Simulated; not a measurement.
# Angle-resolved view of the (001) face of NaBi (slab Na3Bi2), part 2 of 2

How far below the vacuum do the levels of the (001) face of NaBi (slab Na3Bi2) lie, and where along the normal do they sit? Spin–orbit coupling is left out of the bands unless a step names it.

DFT, LDA, plane-wave PAW, default files, scalar-relativistic.

So far, work function, upper face (eV): step 3 (relaxation) 2.90.

### 4. Bands by layer (continued)

Simulated valence spectra by photon energy, shown to 13 eV, since a deeper line would dwarf them at some energies; the 100 % can be that line's tail at the edge; this run's widths, added to any smearing of the DOS itself: Gaussian 0.35 eV, Lorentzian 0.1 eV. Intensity against binding energy, zero at the Fermi level; values in % of the maximum within 13 eV:

| binding energy (eV) | 21.2 eV | 40.8 eV | 1486.7 eV | 2150 eV | 5414.7 eV |
| --- | --- | --- | --- | --- | --- |
| -1 | 0.925 | 1.61 | 1.12 | 1.07 | 0.899 |
| 0 | 32.4 | 40.4 | 30.2 | 29.7 | 26.8 |
| 1 | 65.7 | 68.9 | 58.4 | 58.1 | 53.4 |
| 2 | 79.6 | 79.7 | 69.9 | 69.7 | 64.1 |
| 3 | 92.5 | 92.3 | 81.9 | 81.5 | 74.9 |
| 4 | 53.7 | 52.6 | 46.7 | 46.5 | 42.6 |
| 5 | 1.79 | 2.76 | 2.09 | 2.02 | 1.71 |
| 6 | 0.541 | 1.70 | 1.12 | 1.05 | 0.803 |
| 7 | 0.346 | 1.64 | 1.11 | 1.03 | 0.768 |
| 8 | 0.354 | 1.80 | 1.45 | 1.36 | 1.08 |
| 9 | 4.53 | 4.64 | 15.1 | 15.0 | 14.8 |
| 10 | 20.0 | 15.8 | 60.0 | 60.0 | 60.0 |
| 11 | 22.0 | 22.5 | 76.1 | 75.9 | 75.5 |
| 12 | - | 12.8 | 34.5 | 34.1 | 33.3 |

Maxima picked by a test of local sharpness, so broad peaks and shoulders can be missing; peaks within 0.45 eV of a curve's cut are left out. Valence peaks, by row:

| photon energy (eV) | binding energy (eV) | height (% of the maximum within 13 eV) | main shell | its share (%) |
| --- | --- | --- | --- | --- |
| 21.2 | 10.55 | 32.65 | Bi 6s | 84.6 |
| 21.2 | 3.85 | 58.58 | Bi 6p | 97.79 |
| 21.2 | 2.8 | 100 | Bi 6p | 97 |
| 21.2 | 1.5 | 98.62 | Bi 6p | 97.14 |
| 40.8 | 25.05 | 22302 | Na 2p | 99.87 |
| 40.8 | 22.4 | 17088 | Bi 5d | 99.82 |
| 40.8 | 10.6 | 25.84 | Bi 6s | 64.08 |
| 40.8 | 3.8 | 57.5 | Bi 6p | 86.82 |
| 40.8 | 2.8 | 100 | Bi 6p | 84.59 |
| 40.8 | 1.55 | 95.6 | Bi 6p | 87.15 |
| 40.8 | 0.7 | 69.44 | Bi 6p | 67.65 |
| 1487 | 25.05 | 1309 | Na 2p | 98.17 |
| 1487 | 22.4 | 13888 | Bi 5d | 99.98 |
| 1487 | 10.55 | 100 | Bi 6s | 93.82 |
| 1487 | 3.85 | 50.96 | Bi 6p | 92.39 |
| 1487 | 2.8 | 88.25 | Bi 6p | 90.34 |
| 1487 | 1.5 | 87.28 | Bi 6p | 90.22 |
| 2150 | 25.05 | 650.1 | Na 2p | 96.66 |
| 2150 | 22.4 | 12557 | Bi 5d | 99.98 |
| 2150 | 10.55 | 100 | Bi 6s | 94.14 |
| 2150 | 3.85 | 50.76 | Bi 6p | 93.58 |
| 2150 | 2.8 | 87.92 | Bi 6p | 91.47 |
| 2150 | 1.5 | 87.3 | Bi 6p | 90.98 |
| 5415 | 25.05 | 113.3 | Na 2p | 89 |
| 5415 | 24.55 | 69.14 | Na 2p | 75.38 |
| 5415 | 22.4 | 7013 | Bi 5d | 99.99 |
| 5415 | 10.55 | 100 | Bi 6s | 95.32 |
| 5415 | 3.85 | 46.46 | Bi 6p | 95.22 |
| 5415 | 2.8 | 80.75 | Bi 6p | 92.77 |
| 5415 | 1.5 | 80.72 | Bi 6p | 91.65 |

From the Fermi level. The planar mean, electrostatic potential by z:

| z (Å) | planar mean, electrostatic potential (eV) |
| --- | --- |
| 0.0 | 2.87 |
| 0.5 | 2.87 |
| 1.0 | 2.87 |
| 1.5 | 2.87 |
| 2.0 | 2.87 |
| 2.5 | 2.87 |
| 3.0 | 2.87 |
| 3.5 | 2.86 |
| 4.0 | 2.86 |
| 4.5 | 2.84 |
| 5.0 | 2.81 |
| 5.5 | 2.73 |
| 6.0 | 2.57 |
| 6.5 | 2.24 |
| 7.0 | 1.59 |
| 7.5 | 0.341 |
| 8.0 | -3.36 |
| 8.5 | -6.23 |
| 9.0 | -1.10 |
| 9.5 | -0.930 |
| 10.0 | -9.02 |
| 10.5 | -16.3 |
| 11.0 | -10.5 |
| 11.5 | -1.05 |
| 12.0 | 0.655 |
| 12.5 | -3.27 |
| 13.0 | -5.72 |
| 13.5 | -0.441 |
| 14.0 | 0.490 |
| 14.5 | -5.13 |
| 15.0 | -15.3 |
| 15.5 | -13.8 |
| 16.0 | -3.48 |
| 16.5 | -0.162 |
| 17.0 | -4.13 |
| 17.5 | -5.82 |
| 18.0 | -0.773 |
| 18.5 | 1.10 |
| 19.0 | 1.98 |
| 19.5 | 2.44 |
| 20.0 | 2.67 |
| 20.5 | 2.78 |
| 21.0 | 2.83 |
| 21.5 | 2.85 |
| 22.0 | 2.86 |
| 22.5 | 2.87 |
| 23.0 | 2.87 |
| 23.5 | 2.87 |
| 24.0 | 2.87 |
| 24.5 | 2.87 |
| 25.0 | 2.87 |
| 25.5 | 2.87 |

Sums over each group's atoms; left-over states aren't shared out by site. Site centres, by row:

| group | element | shell | occupied states | centre of occupied part (eV) | centre up to the window's top (eV) |
| --- | --- | --- | --- | --- | --- |
| layer 1 | Na | 3s | 0.5311 | -3.117 | 0.2179 |
| layer 1 | Na | 2p | 5.989 | -25.04 | -25.04 |
| layer 2 | Bi | 6s | 1.91 | -9.942 | -9.541 |
| layer 2 | Bi | 6p | 3.771 | -2.515 | -1.087 |
| layer 2 | Bi | 5d | 9.997 | -22.42 | -22.41 |
| layer 3 | Na | 3s | 0.3867 | -5.649 | 0.2885 |
| layer 3 | Na | 2p | 5.986 | -24.49 | -24.49 |
| other layers | Bi | 6s | 1.91 | -9.942 | -9.541 |
| other layers | Bi | 6p | 3.771 | -2.515 | -1.087 |
| other layers | Bi | 5d | 9.997 | -22.42 | -22.41 |
| other layers | Na | 3s | 0.5311 | -3.117 | 0.2179 |
| other layers | Na | 2p | 5.989 | -25.04 | -25.04 |

Broadened DOS, unweighted empty DOS against E, zero at the Fermi level; read off at these points:

| E (eV) | broadened DOS, unweighted empty DOS (states/eV/cell) |
| --- | --- |
| -0.93 | 2.4e-5 |
| -0.72 | 0.00107 |
| -0.53 | 0.0209 |
| -0.33 | 0.183 |
| -0.12 | 0.752 |
| -0.03 | 1.17 |
| 0.07 | 1.57 |
| 0.28 | 1.98 |
| 0.47 | 2.01 |
| 0.68 | 1.90 |
| 0.88 | 1.74 |
| 1.07 | 1.87 |
| 1.27 | 2.19 |
| 1.48 | 2.45 |
| 1.68 | 2.73 |
| 1.88 | 2.95 |
| 2.08 | 2.88 |
| 2.27 | 2.80 |
| 2.48 | 3.11 |
| 2.67 | 3.74 |
| 2.88 | 4.31 |
| 3.08 | 4.51 |
| 3.27 | 4.44 |

The spectra weight each projected shell by its atomic cross section (Dirac–Hartree–Slater) and angular factor, for unpolarised light with the analyser at 45° from the beam. Broadening, on top of any smearing of the DOS itself: a Gaussian of 0.35 eV and a Lorentzian of 0.1 eV plus 0 times the binding energy (full widths), Fermi edge at 77 K. Each atom is damped by exp[−depth/(λ cos θ)], θ = 75° from the normal, λ from the universal curve. Curves are cut 10 eV under the photon energy, above any shell that the free atom's threshold puts out of reach, or at the lower edge of the window: 11.2 eV at 21.2 eV, 27.1 eV at 40.8 eV, 27.1 eV at 1486.7 eV, 27.1 eV at 2150 eV and 27.1 eV at 5414.7 eV. A star in tables and legends marks shells that hold the states left over by the projection (0.4 % of the filled ones), a stand-in for orbitals that the files don't project on. Dipole terms alone, which is rough above 3 keV; no background, satellites or final-state effects.

How the area divides among the shells (%):

| shell | 21.2 eV | 40.8 eV | 1486.7 eV | 2150 eV | 5414.7 eV |
| --- | --- | --- | --- | --- | --- |
| Na 3s | 1.7 | 0.2 | 0.1 | 0.1 | 0.1 |
| Na 2p | 0.0 | 54.9 | 10.0 | 5.8 | 1.7 |
| Bi 6s | 11.9 | 0.1 | 2.0 | 2.3 | 4.2 |
| Bi 6p | 86.3 | 1.2 | 2.7 | 3.2 | 5.3 |
| Bi 5d | 0.0 | 43.4 | 85.1 | 88.6 | 88.6 |

Regions along c: top from 14.7 to 21.7 Å, middle from 11.7 to 14.1 Å.

States with weight above 0.08 nearest the zero at M of the zone, within the window kept, -4.5 to 3.0 eV (levels that the program groups as degenerate share a row):

| E (eV) | weight, total | weight, top | weight, middle |
| --- | --- | --- | --- |
| -2.78 | 2.00 | 0.74 | 0.18 |
| -2.65 | 2.00 | 0.78 | 0.11 |
| -0.21 | 1.00 | 0.25 | 0.33 |
| 0.71 | 1.00 | 0.32 | 0.16 |
| 2.30 | 1.00 | 0.33 | 0.15 |
| 2.65 | 1.00 | 0.39 | 0.07 |

States with weight above 0.08 nearest the zero at Γ of the zone, within the window kept, -4.5 to 3.0 eV (levels that the program groups as degenerate share a row):

| E (eV) | weight, total | weight, top | weight, middle |
| --- | --- | --- | --- |
| -4.17 | 1.00 | 0.26 | 0.34 |
| -3.21 | 1.00 | 0.36 | 0.12 |
| -0.89 | 1.00 | 0.42 | 0.15 |
| -0.24 | 1.00 | 0.43 | 0.07 |
| 1.80 | 1.00 | 0.33 | 0.15 |
| 2.48 | 1.00 | 0.30 | 0.03 |
| 2.68 | 2.00 | 0.74 | 0.17 |
| 2.79 | 2.00 | 0.77 | 0.11 |
| 2.85 | 1.00 | 0.10 | 0.08 |

States with weight above 0.08 nearest the zero at X of the zone, within the window kept, -4.5 to 3.0 eV (levels that the program groups as degenerate share a row):

| E (eV) | weight, total | weight, top | weight, middle |
| --- | --- | --- | --- |
| -4.51 | 1.00 | 0.36 | 0.10 |
| -4.29 | 1.00 | 0.39 | 0.05 |
| -2.06 | 1.00 | 0.25 | 0.34 |
| -1.18 | 1.00 | 0.33 | 0.15 |
| 1.23 | 1.00 | 0.33 | 0.27 |
| 1.74 | 1.00 | 0.46 | 0.03 |
| 2.04 | 1.00 | 0.42 | 0.15 |
| 2.59 | 1.00 | 0.45 | 0.05 |
| 2.90 | 1.00 | 0.33 | 0.30 |

The largest force component on a free atom is 0.015 eV/Å, so the atoms are at rest for these settings too. At the Fermi level the DOS is 2.88 states/eV a cell, and on the broadened curves Bi 6p holds 61 % of the total there.

### 5. Core levels by total-energy differences

System of this step: Na3Bi2. The cell holds 20 atoms: 12 Na and 8 Bi. Cell: a = 6.810 Å, b = 6.810 Å, c = 25.734 Å, α = 90.0°, β = 90.0°, γ = 90.0°. It derives from NaBi. How the cell was made: not stoichiometric; both faces alike. Regions: L1, 4 atoms (4 Na); L2, 4 atoms (4 Bi); L3, 4 atoms (4 Na); rest, 8 atoms (4 Bi and 4 Na). Vacuum lies along c.

XPS shifts tell sites apart. Each chosen atom gets a core hole in a self-consistent pass of its own, in a cell repeated 2×2×1 to part the hole from its images.

Input file input.yaml:

```yaml
crystal:
  lattice:
    - [6.81040724, 0.0, 0.0]
    - [0.0, 6.81040724, 0.0]
    - [0.0, 0.0, 25.73427724]
  atoms:
    - { symbol: Na, position: [0.25, 0.25, 0.6729855986] }
    - { symbol: Na, position: [0.25, 0.75, 0.6729855986] }
    - { symbol: Na, position: [0.75, 0.25, 0.6729855986] }
    - { symbol: Na, position: [0.75, 0.75, 0.6729855986] }
    - { symbol: Bi, position: [0.5, 0.5, 0.590597775] }
    - { symbol: Bi, position: [0.5, 1.0, 0.590597775] }
    - { symbol: Bi, position: [1.0, 0.5, 0.590597775] }
    - { symbol: Bi, position: [1.0, 1.0, 0.590597775] }
    - { symbol: Na, position: [0.25, 0.25, 0.5] }
    - { symbol: Na, position: [0.25, 0.75, 0.5] }
    - { symbol: Na, position: [0.75, 0.25, 0.5] }
    - { symbol: Na, position: [0.75, 0.75, 0.5] }
    - { symbol: Bi, position: [0.5, 0.5, 0.409402225] }
    - { symbol: Bi, position: [0.5, 1.0, 0.409402225] }
    - { symbol: Bi, position: [1.0, 0.5, 0.409402225] }
    - { symbol: Bi, position: [1.0, 1.0, 0.409402225] }
    - { symbol: Na, position: [0.25, 0.25, 0.3270144014] }
    - { symbol: Na, position: [0.25, 0.75, 0.3270144014] }
    - { symbol: Na, position: [0.75, 0.25, 0.3270144014] }
    - { symbol: Na, position: [0.75, 0.75, 0.3270144014] }
kpoints:
  mp_grid: { grid: [6, 6, 1] }
scf:
  occupations: { method: fermi_dirac, width: 0.05 }
  n_extra_bands: 8
hamiltonian:
  xc: lda
  pseudopotentials: { kind: paw }
output:
  forces: true
  write_potential: true
  volumetric_format: []
  core_levels:
    shells: { Na: "1s", Bi: "4f" }
    counted_from: fermi_level
    add_spin: false
```

Run with:

```bash
$ dft run input.yaml --threads 2 --pin off --max-ram 4096MiB --backend cpu --events-out ev --progress --plain --runs-dir out
```

Run time: 1.7 min. Hardware: 2 threads of AMD EPYC 9R45, shared host; peak memory 2.5 GiB.

Numbers from this step:

```yaml
free_energy: -114290.2803 eV
energy_at_zero_smearing: -114290.2304 eV
smearing_term_ts: 0.09978 eV
symmetry_operations: 64
```

Each level is the free energy with the hole less that without it. The electron goes to the Fermi level, so the difference is a binding energy from E_F. The hole's nearest image is 6.8 Å away, and the holes carry no spin, so absolute levels are rough.

| atom | region | shell | level (eV) | shift (eV) | potential at nucleus, shift (V) | j lines (eV) | doubts |
| --- | --- | --- | --- | --- | --- | --- | --- |
| Na1 | layer 1 | 1s | 1063.96 | +0.12 | +0.53 | - | dataset error 0.04 eV |
| Bi5 | layer 2 | 4f | 157.28 | - | +0.00 | 160.28 / 155.02 | - |
| Na9 | layer 3 | 1s | 1063.84 | +0.00 | +0.00 | - | dataset error 0.04 eV |

Levels of p, d and f shells are means over their two j lines, weighted by degeneracy; the splitting comes from the atom's own solve. Shifts count from the last listed atom of each element. A higher potential at the nucleus binds core electrons more tightly, so that column is a rough initial-state shift.

The Na 1s lines of the listed atoms alone (other atoms of the cell aren't counted), as Gaussians 0.8 eV wide, no depth weighting. Table of intensity by Na 1s level; read off at these points:

| Na 1s level (eV) | intensity (%) |
| --- | --- |
| 1062.4 | 0.00728 |
| 1062.5 | 0.0248 |
| 1062.6 | 0.0779 |
| 1062.7 | 0.224 |
| 1062.8 | 0.592 |
| 1062.9 | 1.44 |
| 1063.0 | 3.22 |
| 1063.1 | 6.60 |
| 1063.2 | 12.4 |
| 1063.3 | 21.6 |
| 1063.4 | 34.4 |
| 1063.5 | 50.3 |
| 1063.6 | 67.8 |
| 1063.7 | 83.9 |
| 1063.8 | 95.5 |
| 1063.9 | 100 |
| 1064.0 | 96.2 |
| 1064.1 | 85.1 |
| 1064.2 | 69.3 |
| 1064.3 | 51.8 |
| 1064.4 | 35.6 |
| 1064.5 | 22.5 |
| 1064.6 | 13.1 |
| 1064.7 | 6.99 |
| 1064.8 | 3.43 |
| 1064.9 | 1.55 |
| 1065.0 | 0.642 |
| 1065.1 | 0.244 |
| 1065.2 | 0.0855 |
| 1065.3 | 0.0275 |
| 1065.4 | 0.00811 |

### 6. Outcome

```
work function                                                   : 2.87 eV
states held at the top                                          : 1.74 eV at X (46 % on each face); 2.59 eV at X (45 % on each face); -2.65 eV at M (39 % on each face); 2.79 eV at Γ (38 % on each face)
Na core shifts among the listed atoms, from the last listed one : +0.00 to +0.12 eV
```

What this shows: The Fermi level of the (001) face of NaBi (slab Na3Bi2) lies 2.87 eV below the vacuum. 4 levels of weight over 0.3 between −3.0 and 3.0 eV at the labelled points keep to the outer layers (over 36 % in the top region, under 6 % in the middle), as surface states do (in so thin a slab a quantum-well level with a node in the middle can look the same); of these the nearest to the zero is at 1.74 eV (X), an empty state that only inverse or two-photon photoemission would see. Core shifts: Na +0.00 to +0.12 eV. At 21.2 eV the valence spectrum has its highest listed peaks within 10.8 eV at 1.5 eV (Bi 6p), 2.8 eV (Bi 6p), 3.9 eV (Bi 6p) and 10.6 eV (Bi 6s). At 1486.7 eV the valence spectrum has its highest listed peaks within 13 eV at 1.5 eV (Bi 6p), 2.8 eV (Bi 6p), 3.9 eV (Bi 6p) and 10.6 eV (Bi 6s), and the deeper Bi 5d line at 22.4 eV is higher still (without the spin–orbit splitting that a measurement shows). The shell named is the one with most of the intensity, cross sections included, not always the one with most states there. The structure comes from a computed Materials Project entry, not from a measurement. Semilocal functionals put filled localised shells such as Bi 5d too near the top of the filled states. Small or evenly spaced maxima in the DOS and spectra can be ripples of the k-mesh or the slab's few quantum-well levels. Spin–orbit coupling is left out, which matters for the heavy atoms here. The slab's own atoms span 8.9 Å, so bulk bands appear as a few quantum-well levels, and states of the two faces can mix.

[Logs are printed without paths, hosts, clocks, repeated set-up lines and the standing remarks that a program may print on its own settings, such as how far it seeks lower states.]

[Hosts, paths, dates, database ids (printed as entryN), source tags and the programs' standing remarks are cut or masked in the printed files.]

[Maps of the electrostatic potential energy from the program leave out the sawtooth potential of an applied field or a dipole correction, so their vacuum need not be flat; work functions include it.]
